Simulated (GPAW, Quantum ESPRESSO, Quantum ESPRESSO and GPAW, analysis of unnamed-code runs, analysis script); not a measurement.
# Do two programs agree on Al_i in AlN (P6_3mc)? (Quantum ESPRESSO and GPAW)

Aim: the levels of Al_i in AlN (P6_3mc) from two independent programs, on the same model: a cell of 72 host atoms with 1 Al put in. One script applies the same correction to both.

Main program and level: Quantum ESPRESSO and GPAW; two programs on one cell.

### 1. Set-up

The cell holds 73 atoms: 37 Al and 36 N. Its edges and angles: a = 9.345 Å, b = 9.345 Å, c = 9.978 Å, α = 90.0°, β = 90.0°, γ = 120.0°. It derives from AlN (space group P6_3mc). Nearest the centre at fractional (0.768, 0.717, 0.095): Al73 at 0.00 Å, N71 at 1.83 Å, Al65 at 1.83 Å, N60 at 1.83 Å, Al62 at 1.83 Å, N68 at 1.83 Å, Al70 at 1.83 Å, N39 at 2.79 Å.

Structure file:

```xyz
73
Lattice="9.3450 0.0000 0.0000 -4.6725 8.0930 0.0000 0.0000 0.0000 9.9778" Properties=species:S:1:pos:R:3 pbc="T T T"
Al    1.5575    0.8992    2.4901
Al    0.0000    1.7984    4.9845
N     1.5575    0.8992    4.3946
N     0.0000    1.7984    1.9002
Al    1.5575    0.8992    7.4790
Al    0.0000    1.7984    9.9734
N     1.5575    0.8992    9.3835
N     0.0000    1.7984    6.8891
Al    0.0000    3.5969    2.4901
Al   -1.5575    4.4961    4.9845
N     0.0000    3.5969    4.3946
N    -1.5575    4.4961    1.9002
Al    0.0000    3.5969    7.4790
Al   -1.5575    4.4961    9.9734
N     0.0000    3.5969    9.3835
N    -1.5575    4.4961    6.8891
Al   -1.5575    6.2945    2.4901
Al   -3.1150    7.1938    4.9845
N    -1.5575    6.2945    4.3946
N    -3.1150    7.1938    1.9002
Al   -1.5575    6.2945    7.4790
Al   -3.1150    7.1938    9.9734
N    -1.5575    6.2945    9.3835
N    -3.1150    7.1938    6.8891
Al    4.6725    0.8992    2.4901
Al    3.1150    1.7984    4.9845
N     4.6725    0.8992    4.3946
N     3.1150    1.7984    1.9002
Al    4.6725    0.8992    7.4790
Al    3.1150    1.7984    9.9734
N     4.6725    0.8992    9.3835
N     3.1150    1.7984    6.8891
Al    3.1150    3.5969    2.4901
Al    1.5575    4.4961    4.9845
N     3.1150    3.5969    4.3946
N     1.5575    4.4961    1.9002
Al    3.1150    3.5969    7.4790
Al    1.5575    4.4961    9.9734
N     3.1150    3.5969    9.3835
N     1.5575    4.4961    6.8891
Al    1.5575    6.2945    2.4901
Al    0.0000    7.1938    4.9845
N     1.5575    6.2945    4.3946
N     0.0000    7.1938    1.9002
Al    1.5575    6.2945    7.4790
Al    0.0000    7.1938    9.9734
N     1.5575    6.2945    9.3835
N     0.0000    7.1938    6.8891
Al    7.7875    0.8992    2.4901
Al    6.2300    1.7984    4.9845
N     7.7875    0.8992    4.3946
N     6.2300    1.7984    1.9002
Al    7.7875    0.8992    7.4790
Al    6.2300    1.7984    9.9734
N     7.7875    0.8992    9.3835
N     6.2300    1.7984    6.8891
Al    6.2300    3.5969    2.4901
Al    4.6725    4.4961    4.9845
N     6.2300    3.5969    4.3946
N     4.6725    4.4961    1.9002
Al    6.2300    3.5969    7.4790
Al    4.6725    4.4961    9.9734
N     6.2300    3.5969    9.3835
N     4.6725    4.4961    6.8891
Al    4.6725    6.2945    2.4901
Al    3.1150    7.1938    4.9845
N     4.6725    6.2945    4.3946
N     3.1150    7.1938    1.9002
Al    4.6725    6.2945    7.4790
Al    3.1150    7.1938    9.9734
N     4.6725    6.2945    9.3835
N     3.1150    7.1938    6.8891
Al    3.8273    5.8066    0.9479
```

Known beforehand: the electronic dielectric constant, (4.51, 4.51, 4.73) along x, y and z, and the static one, (8.19, 8.19, 9.69) along x, y and z, from a response run on this crystal (DFPT, PBEsol, ph.x of Quantum ESPRESSO) at that run's own cell.

The cell's shortest repeat is 9.3 Å.

### 2. Quantum ESPRESSO: the charge states

Each charge needs its own total energy at its own relaxed structure. The first state starts from small random displacements of the atoms near the defect, and the others from the structure of a charge already relaxed. A uniform background keeps charged cells neutral.

Method: Quantum ESPRESSO plane-wave DFT, PBEsol, GBRV 1.5 PBEsol potentials. One state in full; the table below says how the others differ.

Input file pw.in:

```
&CONTROL
  calculation = 'relax'
  prefix = 'pwscf'
  outdir = './tmp'
  pseudo_dir = './pseudo'
  tprnfor = .true.
  disk_io = 'low'
  nstep = 70
  forc_conv_thr = 0.00097
  etot_conv_thr = 0.0001
/
&SYSTEM
  ibrav = 0
  nat = 73
  ntyp = 2
  ecutwfc = 40
  ecutrho = 324
  nbnd = 148
  occupations = 'fixed'
  tot_charge = 3
  nosym = .true.
/
&ELECTRONS
  conv_thr = 7d-08
  electron_maxstep = 100
  mixing_beta = 0.5
/
&IONS
  ion_dynamics = 'bfgs'
/
ATOMIC_SPECIES
Al    26.9815 al_pbesol_v1.uspp.F.UPF
N     14.0070 n_pbesol_v1.2.uspp.F.UPF
CELL_PARAMETERS angstrom
   9.3449669907   -0.0000000009    0.0000000000
  -4.6724836458    8.0929788935    0.0000000000
   0.0000000000    0.0000000000    9.9778323650
ATOMIC_POSITIONS crystal
Al     0.2222222234    0.1111111100    0.2495607639
Al     0.1111111100    0.2222222234    0.4995607639
[... 30 atom lines left out ...]
Al     0.5573955466    0.4463063616    0.2542624321
[... 2 atom lines left out ...]
N      0.4503281233    0.5569062135    0.1900983988
[... 1 atom line left out ...]
Al     0.4502840739    0.5567517243    0.9992947970
N      0.5591373540    0.4449693033    0.9443463011
[... 7 atom lines left out ...]
N      0.5557986883    0.7725681381    0.9408156090
[... 12 atom lines left out ...]
N      0.7822267670    0.5606525593    0.1926419020
[... 1 atom line left out ...]
Al     0.7836689860    0.5594132747    1.0008053343
[... 2 atom lines left out ...]
Al     0.8849805229    0.7797460822    0.2483094147
[... 2 atom lines left out ...]
N      0.7784668053    0.8870740734    0.1858885339
[... 1 atom line left out ...]
Al     0.7736353095    0.8907177930    1.0002531169
N      0.8914891943    0.7839297313    0.9403193189
[... 1 atom line left out ...]
Al     0.7640602125    0.7129024575    0.0921800792
K_POINTS crystal
1
0.25 0.25 0.25 1.0
```

Input file pp_potential.in:

```
&INPUTPP
  prefix = 'pwscf'
  outdir = './tmp'
  filplot = 'potential.dat'
  plot_num = 11
/
&PLOT
  nfile = 1
  filepp(1) = 'potential.dat'
  iflag = 3
  output_format = 6
  fileout = 'potential.cube'
/
```

Launch:

```console
$ OMP_NUM_THREADS=1 mpirun -n 8 pw.x -in pw.in > pw.out
$ OMP_NUM_THREADS=1 mpirun -n 8 pp.x -in pp_potential.in > pp_potential.out
```

Log:

```text
[shortened: banners, details of potentials and solvers, and blank lines are left out]
     bravais-lattice index     =            0
     lattice parameter (alat)  =      17.6594  a.u.
     unit-cell volume          =    5092.3587 (a.u.)^3
     number of atoms/cell      =           73
     number of atomic types    =            2
     number of electrons       =       288.00
     number of Kohn-Sham states=          148
     kinetic-energy cutoff     =      40.0000  Ry
     charge density cutoff     =     324.0000  Ry
     scf convergence threshold =      7.0E-08
     mixing beta               =       0.5000
     number of iterations used =            8  plain     mixing
     energy convergence thresh.=      1.0E-04
     force convergence thresh. =      9.7E-04
     Exchange-correlation= SLA  PW   PSX  PSC
                           (   1   4  10   8   0   0   0)
     nstep                     =           70
     crystal axes: (cart. coord. in units of alat)
               a(1) = (   1.000000  -0.000000   0.000000 )
[...]
total energy              =    -979.45517134 Ry
     estimated scf accuracy    <          9.9E-10 Ry
     iteration #  7     ecut=    40.00 Ry     beta= 0.50
[...]
k = 0.2500 0.4330 0.2341 ( 21770 PWs)   bands (ev):
    -8.2986  -7.6058  -7.4039  -7.3513  -7.0424  -6.9203  -6.7941  -6.7489
[...]
highest occupied, lowest unoccupied level (ev):     6.9840   11.8398
!    total energy              =    -979.45517134 Ry
     estimated scf accuracy    <          1.6E-10 Ry
[...]
convergence has been achieved in   7 iterations
     Forces acting on atoms (cartesian axes, Ry/au):
     atom    1 type  1   force =    -0.00025208    0.00044064    0.00019955
[...]
Total force =     0.003758     Total SCF correction =     0.000019
[...]
bfgs converged in  20 scf cycles and  19 bfgs steps
[...]
End of BFGS Geometry Optimization
     Final energy             =    -979.4551713432 Ry
[...]
ATOMIC_POSITIONS (crystal)
Al               0.2246886135        0.1115425745        0.2518153638
[...]
JOB DONE.
```

It took 8.7 min on 8 MPI ranks of Arm Neoverse V1, shared host; peak memory 2.2 GiB; 70 min of CPU time.

The runs, on 8 MPI ranks of Arm Neoverse V1, shared host:

| charge | moment held (μB) | k-points | occupations | outcome | force calls | largest force component (eV/Å) | time |
| --- | --- | --- | --- | --- | --- | --- | --- |
| +3 | no spin | one point at (¼, ¼, ¼) | fixed | converged | 20 | 0.023 | 8.7 min |
| +2 | 1 | one point at (¼, ¼, ¼) | fixed | converged | 15 | 0.017 | 14 min |

### 3. GPAW: the charge states

Each charge needs its own total energy at its own relaxed structure. GPAW starts from the structures that Quantum ESPRESSO relaxed in the same cell. A uniform background keeps charged cells neutral.

Method: GPAW plane-wave PAW DFT, PBEsol. One state in full; the table below says how the others differ.

Input file run.py:

```python
import numpy as np
from ase.io import read, write
from ase.parallel import parprint, world
from gpaw import GPAW, PW
from gpaw import setup_paths
from ase.optimize import BFGS

setup_paths.insert(0, '.')
atoms = read('POSCAR')
calc = GPAW(mode=PW(550),
            xc='PBEsol',
            kpts=[[0.25, 0.25, 0.25]],
            charge=3,
            occupations={'name': 'fermi-dirac', 'width': 0.001},
            nbands=152,
            convergence={'density': 1e-05, 'forces': 0.001},
            maxiter=150,
            symmetry='off',
            txt='gpaw.txt')
atoms.calc = calc
opt = BFGS(atoms, trajectory='relax.traj', logfile='-')
done = opt.run(fmax=0.025, steps=80)
parprint('Converged:', done)
energy = atoms.get_potential_energy()
forces = atoms.get_forces()
parprint(f'Energy: {energy:.6f} eV, largest force {np.linalg.norm(forces, axis=1).max():.4f} eV/A')
calc.write('gs.gpw')
write('final.xyz', atoms)
for s in range(calc.get_number_of_spins()):
    parprint('Levels (eV), spin', s, calc.get_eigenvalues(kpt=0, spin=s)[-16:].round(3))
field = calc.get_electrostatic_potential()
if world.rank == 0:
    np.save('potential.npy', field)
field = calc.get_pseudo_density()
if world.rank == 0:
    np.save('density.npy', field)
```

Input file POSCAR:

```
Al N  Al N  Al N  Al N  Al N  Al N  Al N  Al N  Al N  Al N  Al N  Al N  Al N  Al N  Al N  Al N  Al N  Al N  Al
 1.0000000000000000
     9.3449669903622752   -0.0000000007526565    0.0000000000000000
    -4.6724836453524281    8.0929788937138198    0.0000000000000000
    -0.0000000000000000   -0.0000000000000000    9.9778323648025804
 Al  N   Al  N   Al  N   Al  N   Al  N   Al  N   Al  N   Al  N   Al  N   Al  N   Al  N   Al  N   Al  N   Al  N   Al  N   Al  N   Al  N   Al  N   Al 
   2   2   2   2   2   2   2   2   2   2   2   2   2   2   2   2   2   2   2   2   2   2   2   2   2   2   2   2   2   2   2   2   2   2   2   2   1
Direct
  0.2246886135084930  0.1115425745281773  0.2518153638156823
  0.1136310331082248  0.2227526101679075  0.4962305527961962
[... 19 atom lines left out ...]
  0.1136279924785128  0.8902247860888977  1.0016622924171239
[... 13 atom lines left out ...]
  0.4582424015685952  0.5623263581698396  0.1837248544392872
[... 2 atom lines left out ...]
  0.5616432907299861  0.4550476693719040  0.9467738675106137
[... 1 atom line left out ...]
  0.5503449043192965  0.7861482086335869  0.2624589391098726
[... 5 atom lines left out ...]
  0.5614288016664305  0.7743660592418941  0.9465244817064457
[... 12 atom lines left out ...]
  0.7742200590954027  0.5620501701838497  0.1836873582284817
[... 1 atom line left out ...]
  0.7913272716268014  0.5439896085626164  0.9765037399257808
[... 2 atom lines left out ...]
  0.9058179487910225  0.7862927338206834  0.2626705521995066
[... 2 atom lines left out ...]
  0.7741954474569792  0.8781540404112846  0.1836948245239508
[... 1 atom line left out ...]
  0.7913711043976408  0.9142734958619445  0.9771044867088849
  0.8803358211827592  0.7737850163212612  0.9468947912576969
[... 1 atom line left out ...]
  0.6691175992801780  0.6674075101184829  0.0985007359167994
```

Launch:

```console
$ gpaw-setup -f PBEsol Al N
$ OMP_NUM_THREADS=1 mpirun -n 8 gpaw python run.py > stdout
```

Log:

```text
[shortened: banners, details of potentials and solvers, and blank lines are left out]
Input parameters:
  mode=PW(ecut=550.0),
  charge=3,
  convergence={'density': 1e-05, 'forces': 0.001},
  kpts=KPoints(kpts=array([[0.25, 0.25, 0.25]])),
  maxiter=150,
  nbands=152,
  occupations=Occupations(name='fermi-dirac', width=0.001),
  symmetry=Symmetry(point_group=False, time_reversal=False),
  xc=XC(name='PBEsol')
Atoms  # Å, Bohr magnetons
|    | symbol |         x |        y |        z |    initial magnetic moments |
|  0 |     Al |  1.578527 | 0.902712 | 2.512571 | ( 0.0000,  0.0000,  0.0000) |
[...]
Unit cell  # Å
| periodic |         x |         y |        z |  lengths |     angles |
|      yes |  9.344967 | -0.000000 | 0.000000 | 9.344967 |  90.000000 |
|      yes | -4.672484 |  8.092979 | 0.000000 | 9.344967 |  90.000000 |
|      yes | -0.000000 | -0.000000 | 9.977832 | 9.977832 | 120.000001 |
Number of symmetries: 1
[...]
Fermi level: 6.829
[...]
| band index |      eig [eV] | occ [0-2] |
|          0 |        -9.269 |     2.000 |
[...]
Gap: 4.858 eV
[...]
Forces  # eV/Ang
|        x |        y |        z |
| -0.01204 |  0.01491 |  0.00198 |  # Al   0
[...]
SCF iterations
|iter     | |      energy | eigst |  dens |force |
[...]
Converged in 7 steps
[...]
Energy contributions relative to reference atoms: (reference = -296969.649124)
Energy contributions:
  Kinetic:         499.969715
  Coulomb:        -457.579624
  Zero:             -1.839301
  External:          0.000000
  Xc:             -617.102995
  Entropy:          -0.000000
[...]
Free energy:    -576.552205
  Extrapolated:   -576.552205
[...]
Fermi level: 6.829
[...]
| band index |      eig [eV] | occ [0-2] |
|          0 |        -9.266 |     2.000 |
[...]
Gap: 4.855 eV
[...]
Forces  # eV/Ang
|        x |        y |        z |
|  0.00261 | -0.00947 | -0.00362 |  # Al   0
[key lines of the parts left out:]
dipole moment: (10.649179, 16.560645, 83.800340)  # |e|*Ang
```

The runs, on 8 MPI ranks of Arm Neoverse V1, shared host:

| charge | moment held (μB) | k-points | occupations | outcome | force calls | largest force component (eV/Å) |
| --- | --- | --- | --- | --- | --- | --- |
| +3 | no spin | one point at (¼, ¼, ¼) | 0.001 eV wide | converged | 5 | 0.019 |
| +2 | 1 | one point at (¼, ¼, ¼) | 0.001 eV wide | converged | 5 | 0.017 |

### 4. Corrections

A charged cell interacts with its periodic copies and the background. The energy of a point charge, screened by the host's static dielectric constant, removes the leading part. The potential at far atoms (Gaussian weight of 0.7 Å), less the host's and less the model's, gives a shift, which enters times the charge. Each program has its own host run, band edges and elemental references.

Quantum ESPRESSO, by state, in eV:

| charge | moment (μB) | energy over the host, electrons at the valence top | point-charge term | shift at far sites | its spread | correction |
| --- | --- | --- | --- | --- | --- | --- |
| +3 | 0 | -93.284 | 2.348 | 0.057 | 0.142 | 2.518 |
| +2 | 1 | -89.145 | 1.044 | 0.067 | 0.076 | 1.179 |

GPAW, by state, in eV:

| charge | moment (μB) | energy over the host, electrons at the valence top | point-charge term | shift at far sites | its spread | correction |
| --- | --- | --- | --- | --- | --- | --- |
| +3 | 0 | -6.640 | 2.348 | 0.036 | 0.147 | 2.458 |
| +2 | 1 | -2.454 | 1.044 | 0.044 | 0.079 | 1.132 |

### 5. Side by side

Gap and levels in eV, each from its own valence top; in brackets without the correction:

| program | gap | (+3/+2) |
| --- | --- | --- |
| Quantum ESPRESSO | 4.075 | 2.800 (4.139) |
| GPAW | 4.046 | 2.860 (4.186) |

Formation energies in eV, Fermi level at the valence top, the exchanged atoms taken from or given to their elements:

| charge | Quantum ESPRESSO | GPAW | difference |
| --- | --- | --- | --- |
| +3 | -0.087 | -0.088 | -0.001 |
| +2 | 2.713 | 2.772 | 0.059 |

### 6. Outcome

```
difference in the gap                    : 0.029 eV
largest difference in a level            : 0.060 eV
largest difference in a formation energy : 0.059 eV
```

What this shows: The corrected levels differ by at most 0.060 eV, the gaps by 0.029 eV and the formation energies by 0.059 eV. Quantum ESPRESSO gives (+3/+2) at 2.80 eV from the valence top, in doubt (see the remarks), in a gap of 4.08 eV (charges +2 to +3 were run). GPAW gives (+3/+2) at 2.86 eV from the valence top, in doubt (see the remarks), in a gap of 4.05 eV (charges +2 to +3 were run). From the first structures the second relaxations gained at most 0.002 eV. The remarks that follow take the numbers of Quantum ESPRESSO. (+3/+2) stands at 2.80 eV corrected and at 4.14 eV uncorrected; the second value is within 0.25 eV of a band edge or past it. The correction assumes a bound carrier. At this k-point the host supercell misses the unit cell's energy on a dense mesh by 0.016 eV an atom, so the levels may move on a mesh. Runs at charge 0 and +1 gave no result, so steps to that charge are missing. The added atom ends up to 0.9 Å from its starting site, where the model charge stands; other sites weren't tried, so a charge may sit in a place that isn't its lowest. The potential shift scatters over the far sites; times the charge that is up to 0.43 eV, a measure of how far the corrections hold. Under Al-rich conditions the lowest formation energy of the charges run is negative for Fermi levels from 0.00 to 0.03 eV. Where the chemical potentials rest on the N2 molecule, as in the limit rich in that element, it is taken at 0 K, with no correction of the binding and no zero-point energy. Core time for the states listed: 3 h with Quantum ESPRESSO, the first from displaced ideal sites and the others chained to it, on shared hosts. Agreement tests the programs, not the model: both share the functional, the cell, the sampling and the correction. Keep in mind: one k-point off the zone centre stands for the whole zone; PBEsol makes the gap too small and tends to spread out bound carriers.

[Logs are printed without paths, hosts, clocks, repeated set-up lines and the standing remarks that a program may print on its own settings, such as how far it seeks lower states.]

[Hosts, paths, dates, database ids (printed as entryN), source tags and the programs' standing remarks are cut or masked in the printed files.]

[Where a table of states has a column of steps, it counts the stored structures, which are thinned; the runs took as many ionic steps or more.]

[For some hosts the program warned that the k-mesh of the response run may be too coarse for force constants and the static dielectric constant; such warnings are not shown here.]

[This study's Quantum ESPRESSO runs used version 7.5.]
